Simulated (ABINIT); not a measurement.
# Calcium: vibrational entropy S against temperature, fitted and tested on a withheld row

System: Calcium, 1 Ca in the cell, space group Fm-3m. Cell as run: a = 3.859, b = 3.859, c = 3.859 Å, angles 60.0, 60.0, 60.0°, 1 atoms. From the study “Calcium (Fm-3m): phonons and their coupling to the electrons”.

Method: DFT PBEsol, scalar-relativistic, plane waves, PseudoDojo norm-conserving pseudopotentials (ABINIT 10.8.3). Settings shared by all rows: cutoff 28 Ha, 8×8×8 k-mesh, nonlocal form Legendre, Gaussian occupations, smearing width 0.01 Ha, 4×4×4 q-mesh, DOS mesh 14×14×14. These meshes don't fix the electron-phonon coupling of Calcium (Fm-3m): λ on the q mesh runs from 0.11 to 0.19 with the way of summing, weak coupling throughout. The base run prints -0.38 GPa, mostly the error of a finite basis; the relaxation, with a smoothed and higher cutoff, had brought the cell to rest. These are harmonic frequencies at zero temperature: anharmonic shifts and linewidths and thermal expansion are left out.

Harmonic thermodynamic functions per atom, summed over the density of states scaled to three modes an atom; melting is ignored.

Computed values, one withheld:

| temperature (K) | vibrational entropy S (J/mol-atom/K) |
| --- | --- |
| 0 | 0.00 |
| 50 | 5.49 |
| 100 | 16.54 |
| 200 | 31.79 |
| 300 | 41.50 |
| 400 | 48.53 |
| 500 | 54.02 |
| 600 | 58.54 |
| 700 | ? |
| 800 | 65.68 |
| 900 | 68.60 |
| 1000 | 71.22 |

Q: Fit the rows given and predict the vibrational entropy S at temperature = 700 K.

**Law.** At high temperature the harmonic entropy is S = 3R [ln(T/θ₀) + 1] + b/T², with kθ₀ the geometric mean of ħω, so S − 3R ln T is a straight line in 1/T² (3R = 24.943 J/(mol K), T in K). Only rows from 300 K up are used. In symbols, S − 3R ln T = c0 + c1 (10⁴/T²), with vibrational entropy S in J/mol-atom/K.

**Fit.** Least squares on 7 rows: the means are 0.0399084 for 10⁴/T² and -100.988 for S − 3R ln T; the sums about the means are Sxx = 0.00797109 and Sxy = 0.0243024. So c1 = Sxy/Sxx = 3.0488 and c0 = -100.988 − c1 × 0.0399084 = -101.11.

| temperature (K) | 10⁴/T² | S − 3R ln T | computed | fit | computed − fit |
| --- | --- | --- | --- | --- | --- |
| 300 | 0.11111 | -100.7717 | 41.50 | 41.500 | 0.000 |
| 400 | 0.0625 | -100.9175 | 48.53 | 48.528 | 0.002 |
| 500 | 0.04 | -100.9935 | 54.02 | 54.025 | -0.005 |
| 600 | 0.027778 | -101.0212 | 58.54 | 58.536 | 0.004 |
| 800 | 0.015625 | -101.0569 | 65.68 | 65.675 | 0.005 |
| 900 | 0.012346 | -101.0749 | 68.60 | 68.602 | -0.002 |
| 1000 | 0.01 | -101.0829 | 71.22 | 71.223 | -0.003 |

The intercept is 3R (1 − ln θ₀), so θ₀ = exp(1 − c0/3R) = 157 K, or 109 cm⁻¹.

**Prediction.** At temperature = 700 K, 10⁴/T² = 0.020408, the fit gives S − 3R ln T = -101.0478, so the law predicts 62.358 J/mol-atom/K. The computed value is 62.36 J/mol-atom/K, within one unit of its last digit of the prediction. The row lies between fitted rows, so this is an interpolation.

Wall times in the study that this comes from, which may hold more runs than are used here (ABINIT, PBEsol, Ca, 1 atom, k-mesh 8×8×8, cutoff 28 Ha), on shared hosts:

| run | q-mesh | hardware | wall time |
| --- | --- | --- | --- |
| single point | – | 4 MPI ranks of Arm Neoverse V1 | 7.6 s |
| phonons by linear response | 4×4×4 | 4 MPI ranks of Arm Neoverse V1 | 17 min |
| phonon density of states | 4×4×4 | 1 thread of Arm Neoverse V1 | 0.57 s |

Each time is that of one step. Some steps read the files of earlier runs, which need not all be listed here.

[Hosts, paths, dates, database ids (printed as entryN), source tags and the programs' standing remarks are cut or masked in the printed files.]
